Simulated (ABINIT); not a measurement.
# PtSe2 (P-3m1): G0W0 with ABINIT, start to end, part 2 of 3

How does a plane-wave GW calculation on PtSe2 (P-3m1) run from the first input to the gap?

ABINIT 10.8.3; PBE and many-body steps on it, plane waves. Known limits of the many-body steps: not at the basis limit; no spin polarisation; d states lean on the start; no spin-orbit coupling; coarse k mesh.

So far. Step 2 (Ground state): The gap is indirect, with the least direct gap 0.45 eV higher.

## (3) Bands along the symmetry lines

Level of this step: DFT, PBE, plane waves, norm-conserving pseudopotentials (ABINIT).

The cheap functional maps the bands first; the places of the edges decide which points the dearer methods must see.

File run.abi:

```
acell 3*1.0 Angstrom
rprim 
  3.717306547987 0.000000000003 0.000000000000
  -1.858653273996 3.219281904210 0.000000000000
  0.000000000000 0.000000000000 5.820074020000
ntypat 2
znucl 78 34
natom 3
typat 1 2 2
xred 
  0.000000000000 0.000000000000 0.000000000000
  0.666666666667 0.333333333333 0.774611840000
  0.333333333333 0.666666666667 0.225388160000
pp_dirpath "pseudos"
pseudos "Pt.upf, Se.upf"
ecut 48
iscf -2
irdden 1
kptopt 0
nkpt 75
kpt 
  0.00000000 0.00000000 0.00000000
  0.06250000 0.00000000 0.00000000
  0.12500000 0.00000000 0.00000000
  0.18750000 0.00000000 0.00000000
  0.25000000 0.00000000 0.00000000
  0.31250000 0.00000000 0.00000000
  0.37500000 0.00000000 0.00000000
  0.43750000 0.00000000 0.00000000
  0.50000000 0.00000000 0.00000000
  0.47916667 0.04166667 0.00000000
  0.45833333 0.08333333 0.00000000
  0.43750000 0.12500000 0.00000000
  0.41666666 0.16666666 0.00000000
  0.39583333 0.20833333 0.00000000
  0.37500000 0.25000000 0.00000000
  0.35416666 0.29166666 0.00000000
  0.33333333 0.33333333 0.00000000
  0.29166666 0.29166666 0.00000000
  0.25000000 0.25000000 0.00000000
  0.20833333 0.20833333 0.00000000
  0.16666666 0.16666666 0.00000000
  0.12500000 0.12500000 0.00000000
  0.08333333 0.08333333 0.00000000
  0.04166667 0.04166667 0.00000000
  0.00000000 0.00000000 0.00000000
  0.00000000 0.00000000 0.06250000
  0.00000000 0.00000000 0.12500000
  0.00000000 0.00000000 0.18750000
  0.00000000 0.00000000 0.25000000
  0.00000000 0.00000000 0.31250000
  0.00000000 0.00000000 0.37500000
  0.00000000 0.00000000 0.43750000
  0.00000000 0.00000000 0.50000000
  0.06250000 0.00000000 0.50000000
  0.12500000 0.00000000 0.50000000
  0.18750000 0.00000000 0.50000000
  0.25000000 0.00000000 0.50000000
  0.31250000 0.00000000 0.50000000
  0.37500000 0.00000000 0.50000000
  0.43750000 0.00000000 0.50000000
  0.50000000 0.00000000 0.50000000
  0.47916667 0.04166667 0.50000000
  0.45833333 0.08333333 0.50000000
  0.43750000 0.12500000 0.50000000
  0.41666666 0.16666666 0.50000000
  0.39583333 0.20833333 0.50000000
  0.37500000 0.25000000 0.50000000
  0.35416666 0.29166666 0.50000000
  0.33333333 0.33333333 0.50000000
  0.29166666 0.29166666 0.50000000
  0.25000000 0.25000000 0.50000000
  0.20833333 0.20833333 0.50000000
  0.16666666 0.16666666 0.50000000
  0.12500000 0.12500000 0.50000000
  0.08333333 0.08333333 0.50000000
  0.04166667 0.04166667 0.50000000
  0.00000000 0.00000000 0.50000000
  0.50000000 0.00000000 0.50000000
  0.50000000 0.00000000 0.43750000
  0.50000000 0.00000000 0.37500000
  0.50000000 0.00000000 0.31250000
  0.50000000 0.00000000 0.25000000
  0.50000000 0.00000000 0.18750000
  0.50000000 0.00000000 0.12500000
  0.50000000 0.00000000 0.06250000
  0.50000000 -0.00000000 0.00000000
  0.33333333 0.33333333 0.50000000
  0.33333333 0.33333333 0.43750000
  0.33333333 0.33333333 0.37500000
  0.33333333 0.33333333 0.31250000
  0.33333333 0.33333333 0.25000000
  0.33333333 0.33333333 0.18750000
  0.33333333 0.33333333 0.12500000
  0.33333333 0.33333333 0.06250000
  0.33333333 0.33333333 0.00000000
istwfk *1
nband 40
nbdbuf 2
tolwfr 1e-08
nstep 40
prtwf 0
prtvol 0
indata_prefix "in"
outdata_prefix "out"
tmpdata_prefix "tmp"
```

The run is started by

```sh
$ OMP_NUM_THREADS=1 mpirun -n 8 abinit run.abi > log
```

Numbers of over 12 decimals in the logs are rounded to 6 here.

The log of the run:

```text
.Version 10.8.3 of ABINIT. v10.8.2 released Aug 2026.

 Symmetries : space group P-3 m 1 (#164); Bravais hP (primitive hexag.)
[... echo of the input left out ...]
== DATASET  1 ==================================================================
-   mpi_nproc: 8, omp_nthreads: 1 (-1 if OMP is not activated)

--- !DatasetInfo
iteration_state: {dtset: 1, }
dimensions: {natom: 3, nkpt: 75, mband: 40, nsppol: 1, nspinor: 1, nspden: 1, mpw: 7494, }
cutoff_energies: {ecut:  48.0, pawecutdg:  -1.0, }
electrons: {nelect:   6.60000000E+01, charge:   0.00000000E+00, occopt:   1.00000000E+00, tsmear:   1.00000000E-02, }

 Real(R)+Recip(G) space primitive vectors, cartesian coordinates (Bohr,Bohr^-1):
 R(1)=  7.0246913  0.0000000  0.0000000  G(1)=  0.1423550  0.0821887  0.0000000
 R(2)= -3.5123457  6.0835611  0.0000000  G(2)=  0.0000000  0.1643774  0.0000000
 R(3)=  0.0000000  0.0000000 10.9983459  G(3)=  0.0000000  0.0000000  0.0909228
 Unit cell volume ucvol=  4.7001584E+02 bohr^3
 Angles (23,13,12)=  9.00000000E+01  9.00000000E+01  1.20000000E+02 degrees

 getcut: wavevector=  0.0000  0.0000  0.0000  ngfft=  45  45  72
         ecut(hartree)=     48.000   => boxcut(ratio)=   2.00835

--- Pseudopotential description ------------------------------------------------
- Pt Generated using ONCVPSP code by D. R. Hamann
- 78.00000  18.00000  171031                  znucl, zion, pspdat
12 -101130 3 -1 1374                          pspcod,pspxc,lmax,lloc,mmax
     nproj     2     2     2     2
  pspatm : epsatm=   26.54007382
         --- l  ekb(1:nproj) -->
             0   17.920611    1.727790
             1    8.059970    1.211854
             2    2.390249    0.351545
[...]
pspatm: atomic psp has been read  and splines computed

- Se Generated using ONCVPSP code by D. R. Hamann
- 34.00000  24.00000  171031                  znucl, zion, pspdat
12 -101130 2 -1 1214                          pspcod,pspxc,lmax,lloc,mmax
     nproj     2     2     2     0
  pspatm : epsatm=   25.39064422
         --- l  ekb(1:nproj) -->
[...]
pspatm: atomic psp has been read  and splines computed

--------------------------------------------------------------------------------

================================================================================
 prteigrs : about to open file out_EIG
 Non-SCF case, kpt    1 (  0.00000  0.00000  0.00000), residuals and eigenvalues=
  6.02E-09  2.66E-09  3.29E-09  2.75E-09  3.83E-09  1.50E-09  9.16E-09  1.78E-09
  3.99E-09  4.51E-09  3.95E-09  7.81E-09  5.46E-09  4.63E-09  3.48E-09  4.96E-09
  7.71E-09  5.25E-09  4.79E-09  4.80E-09  9.98E-09  3.06E-09  6.70E-09  8.85E-09
[...]
-7.4005E+00 -7.4005E+00 -5.1764E+00 -5.1764E+00 -5.1764E+00 -5.1764E+00
 -5.1750E+00 -5.1750E+00 -3.3877E+00 -1.7026E+00 -1.7026E+00 -1.7006E+00
 -1.5076E+00 -1.5076E+00 -1.5076E+00 -1.5076E+00 -1.5064E+00 -1.5064E+00
[...]
Non-SCF case, kpt    3 (  0.12500  0.00000  0.00000), residuals and eigenvalues=
[...]
4.6282E-01  5.2531E-01  5.6831E-01  6.2533E-01
[...]
Non-SCF case, kpt   74 (  0.33333  0.33333  0.06250), residuals and eigenvalues=
[...]
Non-SCF case, kpt   75 (  0.33333  0.33333  0.00000), residuals and eigenvalues=
[...]
3.6573E-02  5.5774E-02  5.5775E-02  1.0536E-01  1.0536E-01  1.4157E-01
  1.6022E-01  2.0475E-01  2.0475E-01  2.8301E-01  2.8301E-01  4.2938E-01
[...]
--- !ResultsGS
iteration_state: {dtset: 1, }
comment   : Summary of ground state results
lattice_vectors:
- [  7.0246913,   0.0000000,   0.0000000, ]
- [ -3.5123457,   6.0835611,   0.0000000, ]
- [  0.0000000,   0.0000000,  10.9983459, ]
lattice_lengths: [   7.02469,    7.02469,   10.99835, ]
lattice_angles: [ 90.000,  90.000, 120.000, ] # degrees, (23, 13, 12)
lattice_volume:   4.7001584E+02
convergence: {deltae:  0.000E+00, res2:  0.000E+00, residm:  9.994E-09, diffor:  0.000E+00, }
etotal    :  -8.07159599E+02
entropy   :   0.00000000E+00
fermie    :   2.55706604E-01
cartesian_stress_tensor: null
pressure_GPa: null
xred      :
- [  0.0000E+00,   0.0000E+00,   0.0000E+00, Pt]
- [  6.6667E-01,   3.3333E-01,   7.7461E-01, Se]
- [  3.3333E-01,   6.6667E-01,   2.2539E-01, Se]
cartesian_forces: null
force_length_stats: {min: null, max: null, mean: null, }

 Integrated electronic density in atomic spheres:
 ------------------------------------------------
 Atom  Sphere_radius  Integrated_density
[...]
================================================================================

 ----iterations are completed or convergence reached----

 Mean square residual over all n,k,spin=   49.061E-10; max=  99.942E-10
 reduced coordinates (array xred) for    3 atoms
[...]
0.666666666667      0.333333333333      0.774611840000
       0.333333333333      0.666666666667      0.225388160000

 cartesian coordinates (angstrom) at end:
[...]
2      1.858653     1.073094     4.508298
    3     -1.67e-12     2.146188     1.311776
 length scales=  1.889726125908  1.889726125908  1.889726125908 bohr
              =  1.000000000000  1.000000000000  1.000000000000 angstroms
 prteigrs : about to open file out_EIG
 Eigenvalues (hartree) for nkpt=  75  k points:
 kpt#   1, nband= 40, wtk=  1.00000, kpt=  0.0000  0.0000  0.0000 (reduced coord)
[...]
kpt#   2, nband= 40, wtk=  1.00000, kpt=  0.0625  0.0000  0.0000 (reduced coord)
[...]
kpt#   3, nband= 40, wtk=  1.00000, kpt=  0.1250  0.0000  0.0000 (reduced coord)
[...]
kpt#  74, nband= 40, wtk=  1.00000, kpt=  0.3333  0.3333  0.0625 (reduced coord)
[...]
kpt#  75, nband= 40, wtk=  1.00000, kpt=  0.3333  0.3333  0.0000 (reduced coord)
[...]
0.03657    0.05577    0.05578    0.10536    0.10536    0.14157    0.16022    0.20475
   0.20475    0.28301    0.28301    0.42938    0.55956    0.60052    0.60052    0.62808

== END DATASET(S) ==============================================================
================================================================================

 -outvars: echo values of variables after computation  --------
            nband          40
             nkpt          75
          spgroup         164
 [... the other variables as echoed above ...]

 Calculation completed.
```

Elapsed: 70 s, on 8 MPI ranks of Intel Xeon 6975P-C (Granite Rapids), shared host; peak memory 0.98 GiB.

This step gave:

```
gap                        : 0.6014 eV
k of the valence top       : 0.0417, 0.0417, 0
k of the conduction bottom : 0.2917, 0.2917, 0
least direct gap           : 1.230 eV
```

The gap is 0.601 eV, −0.141 eV from the run before at this level.

Electronic bands along the path, in eV, zero at the top of the highest filled band:

```csv
point,band 30,band 31,band 32,band 33,band 34,band 35,band 36,band 37
Γ,-2.11,-0.57,-0.57,-0.03,2.23,2.23,4.21,4.70
halfway,-2.88,-1.44,-1.04,-0.78,1.31,2.07,5.20,6.54
M,-2.86,-2.64,-2.55,-2.50,1.42,2.35,4.67,5.86
halfway,-2.95,-2.88,-2.09,-1.39,1.19,1.28,4.84,7.29
K,-3.14,-2.63,-1.42,-1.42,0.71,0.71,4.69,8.23
halfway,-2.89,-1.68,-1.59,-0.27,1.05,1.72,5.68,7.29
Γ,-2.11,-0.57,-0.57,-0.03,2.23,2.23,4.21,4.70
halfway,-2.12,-0.81,-0.63,-0.63,2.36,2.36,4.79,5.20
A,-2.14,-1.53,-0.69,-0.69,2.49,2.49,5.06,6.09
halfway,-2.82,-1.21,-0.92,-0.88,0.76,1.83,4.98,6.66
L,-2.90,-2.61,-2.34,-1.49,1.86,1.94,4.22,5.27
halfway,-2.97,-2.94,-1.77,-1.67,1.52,2.03,5.05,6.14
H,-3.16,-3.12,-1.78,-1.78,1.76,1.76,6.36,7.07
halfway,-2.83,-1.34,-1.10,-1.03,0.91,1.42,5.72,6.86
A,-2.14,-1.53,-0.69,-0.69,2.49,2.49,5.06,6.09
jump to L,-2.90,-2.61,-2.34,-1.49,1.86,1.94,4.22,5.27
halfway,-2.90,-2.62,-2.44,-1.98,1.78,2.10,4.10,5.72
M,-2.86,-2.64,-2.55,-2.50,1.42,2.35,4.67,5.86
jump to H,-3.16,-3.12,-1.78,-1.78,1.76,1.76,6.36,7.07
halfway,-3.14,-2.88,-1.62,-1.62,1.22,1.22,5.38,8.06
K,-3.14,-2.63,-1.42,-1.42,0.71,0.71,4.69,8.23
```

## (4) Empty states on the mesh, 3×3×2 mesh, 184 bands

The sums over transitions need many empty states on a uniform mesh; this step solves for them.

File run.abi:

```
acell 3*1.0 Angstrom
rprim 
  3.717306547987 0.000000000003 0.000000000000
  -1.858653273996 3.219281904210 0.000000000000
  0.000000000000 0.000000000000 5.820074020000
ntypat 2
znucl 78 34
natom 3
typat 1 2 2
xred 
  0.000000000000 0.000000000000 0.000000000000
  0.666666666667 0.333333333333 0.774611840000
  0.333333333333 0.666666666667 0.225388160000
pp_dirpath "pseudos"
pseudos "Pt.upf, Se.upf"
ecut 48
ngkpt 3 3 2
nshiftk 1
shiftk 0 0 0
kptopt 1
chksymbreak 0
iscf -2
irdden 1
istwfk *1
nband 184
nbdbuf 16
tolwfr 1e-09
nstep 60
prtvol 0
indata_prefix "in"
outdata_prefix "out"
tmpdata_prefix "tmp"
```

The run is started by

```sh
$ OMP_NUM_THREADS=1 mpirun -n 6 abinit run.abi > log
```

The log of the run:

```text
.Version 10.8.3 of ABINIT. v10.8.2 released Aug 2026.

 Symmetries : space group P-3 m 1 (#164); Bravais hP (primitive hexag.)
[... echo of the input left out ...]
== DATASET  1 ==================================================================
-   mpi_nproc: 6, omp_nthreads: 1 (-1 if OMP is not activated)

--- !DatasetInfo
iteration_state: {dtset: 1, }
dimensions: {natom: 3, nkpt: 6, mband: 184, nsppol: 1, nspinor: 1, nspden: 1, mpw: 7482, }
cutoff_energies: {ecut:  48.0, pawecutdg:  -1.0, }
electrons: {nelect:   6.60000000E+01, charge:   0.00000000E+00, occopt:   1.00000000E+00, tsmear:   1.00000000E-02, }

 Real(R)+Recip(G) space primitive vectors, cartesian coordinates (Bohr,Bohr^-1):
 R(1)=  7.0246913  0.0000000  0.0000000  G(1)=  0.1423550  0.0821887  0.0000000
 R(2)= -3.5123457  6.0835611  0.0000000  G(2)=  0.0000000  0.1643774  0.0000000
 R(3)=  0.0000000  0.0000000 10.9983459  G(3)=  0.0000000  0.0000000  0.0909228
 Unit cell volume ucvol=  4.7001584E+02 bohr^3
 Angles (23,13,12)=  9.00000000E+01  9.00000000E+01  1.20000000E+02 degrees

 getcut: wavevector=  0.0000  0.0000  0.0000  ngfft=  45  45  72
         ecut(hartree)=     48.000   => boxcut(ratio)=   2.00835

--- Pseudopotential description ------------------------------------------------
- Pt Generated using ONCVPSP code by D. R. Hamann
- 78.00000  18.00000  171031                  znucl, zion, pspdat
12 -101130 3 -1 1374                          pspcod,pspxc,lmax,lloc,mmax
     nproj     2     2     2     2
  pspatm : epsatm=   26.54007382
         --- l  ekb(1:nproj) -->
             0   17.920611    1.727790
             1    8.059970    1.211854
             2    2.390249    0.351545
[...]
pspatm: atomic psp has been read  and splines computed

- Se Generated using ONCVPSP code by D. R. Hamann
- 34.00000  24.00000  171031                  znucl, zion, pspdat
12 -101130 2 -1 1214                          pspcod,pspxc,lmax,lloc,mmax
     nproj     2     2     2     0
  pspatm : epsatm=   25.39064422
         --- l  ekb(1:nproj) -->
[...]
pspatm: atomic psp has been read  and splines computed

--------------------------------------------------------------------------------

================================================================================
 prteigrs : about to open file out_EIG
 Non-SCF case, kpt    1 (  0.00000  0.00000  0.00000), residuals and eigenvalues=
  4.75E-10  7.10E-10  9.45E-10  9.04E-10  7.89E-10  8.31E-10  1.52E-10  4.19E-10
  2.30E-10  7.08E-10  9.48E-10  5.81E-10  6.49E-10  9.77E-10  6.85E-10  7.25E-10
  4.50E-10  3.20E-10  6.15E-10  5.98E-10  8.66E-10  4.64E-10  3.77E-10  5.45E-10
[...]
-7.4005E+00 -7.4005E+00 -5.1764E+00 -5.1764E+00 -5.1764E+00 -5.1764E+00
 -5.1750E+00 -5.1750E+00 -3.3877E+00 -1.7026E+00 -1.7026E+00 -1.7006E+00
 -1.5076E+00 -1.5076E+00 -1.5076E+00 -1.5076E+00 -1.5064E+00 -1.5064E+00
[...]
3.3588E+00  3.3588E+00  3.3658E+00  3.3658E+00  3.3896E+00  3.3896E+00
  3.4020E+00  3.4020E+00  3.4401E+00  3.4773E+00  3.4981E+00  3.4981E+00
  3.5119E+00  3.5122E+00  3.5739E+00  3.5790E+00
 prteigrs : prtvol=0 or 1, do not print more k-points.

--- !ResultsGS
iteration_state: {dtset: 1, }
comment   : Summary of ground state results
lattice_vectors:
- [  7.0246913,   0.0000000,   0.0000000, ]
- [ -3.5123457,   6.0835611,   0.0000000, ]
- [  0.0000000,   0.0000000,  10.9983459, ]
lattice_lengths: [   7.02469,    7.02469,   10.99835, ]
lattice_angles: [ 90.000,  90.000, 120.000, ] # degrees, (23, 13, 12)
lattice_volume:   4.7001584E+02
convergence: {deltae:  0.000E+00, res2:  0.000E+00, residm:  9.983E-10, diffor:  0.000E+00, }
etotal    :  -8.07159599E+02
entropy   :   0.00000000E+00
fermie    :   2.55706604E-01
cartesian_stress_tensor: null
pressure_GPa: null
xred      :
- [  0.0000E+00,   0.0000E+00,   0.0000E+00, Pt]
- [  6.6667E-01,   3.3333E-01,   7.7461E-01, Se]
- [  3.3333E-01,   6.6667E-01,   2.2539E-01, Se]
cartesian_forces: null
force_length_stats: {min: null, max: null, mean: null, }

 Integrated electronic density in atomic spheres:
 ------------------------------------------------
 Atom  Sphere_radius  Integrated_density
[...]
================================================================================

 ----iterations are completed or convergence reached----

 Mean square residual over all n,k,spin=   45.394E-11; max=  99.827E-11
 reduced coordinates (array xred) for    3 atoms
[...]
0.666666666667      0.333333333333      0.774611840000
       0.333333333333      0.666666666667      0.225388160000

 cartesian coordinates (angstrom) at end:
    1      0.000000     0.000000     0.000000
    2      1.858653     1.073094     4.508298
    3     -1.67e-12     2.146188     1.311776
 length scales=  1.889726125908  1.889726125908  1.889726125908 bohr
              =  1.000000000000  1.000000000000  1.000000000000 angstroms
 prteigrs : about to open file out_EIG
 Eigenvalues (hartree) for nkpt=   6  k points:
 kpt#   1, nband=184, wtk=  0.05556, kpt=  0.0000  0.0000  0.0000 (reduced coord)
[...]
3.35878    3.35878    3.36584    3.36584    3.38961    3.38962    3.40195    3.40195
   3.44011    3.47733    3.49811    3.49811    3.51194    3.51224    3.57393    3.57904
 prteigrs : prtvol=0 or 1, do not print more k-points.

== END DATASET(S) ==============================================================
================================================================================

 -outvars: echo values of variables after computation  --------
            nband         184
             nkpt           6
          spgroup         164
 [... the other variables as echoed above ...]

 Calculation completed.
```

It took 70 s on 6 MPI ranks; peak memory 0.71 GiB.

Numbers from this step:

```yaml
gap: 0.7429 eV
k_of_the_valence_top: 0, 0, 0
k_of_the_conduction_bottom: 0.3333, 0.3333, 0
least_direct_gap: 2.107 eV
k_points_computed: 6
lowest_point_of_the_top_converged_band_above_the_valence_top: 80.9141 eV
```

On this mesh the gap is 0.743 eV.

[end of part 2 of 3]

[Paths, hosts, dates, memory and timing lines, banners, echoed tables and standing remarks are left out of the program output.]

[Logs are printed without paths, hosts, clocks, repeated set-up lines and the standing remarks that a program may print on its own settings, such as how far it seeks lower states.]

[Runs of the session that timed out or met a known fault of the program may be left out.]

[Hosts, paths, dates, database ids (printed as entryN), source tags and the programs' standing remarks are cut or masked in the printed files.]

[G0W0 gaps are taken among the corrected bands and points alone; a level outside them can change the order at an edge.]

[Where the unnamed code stands beside ABINIT at settings called matched, ABINIT's density can come from a denser mesh and the files from another edition; pairs whose starting gaps differed by over 0.03 eV were left out, so agreement reads better than it is.]
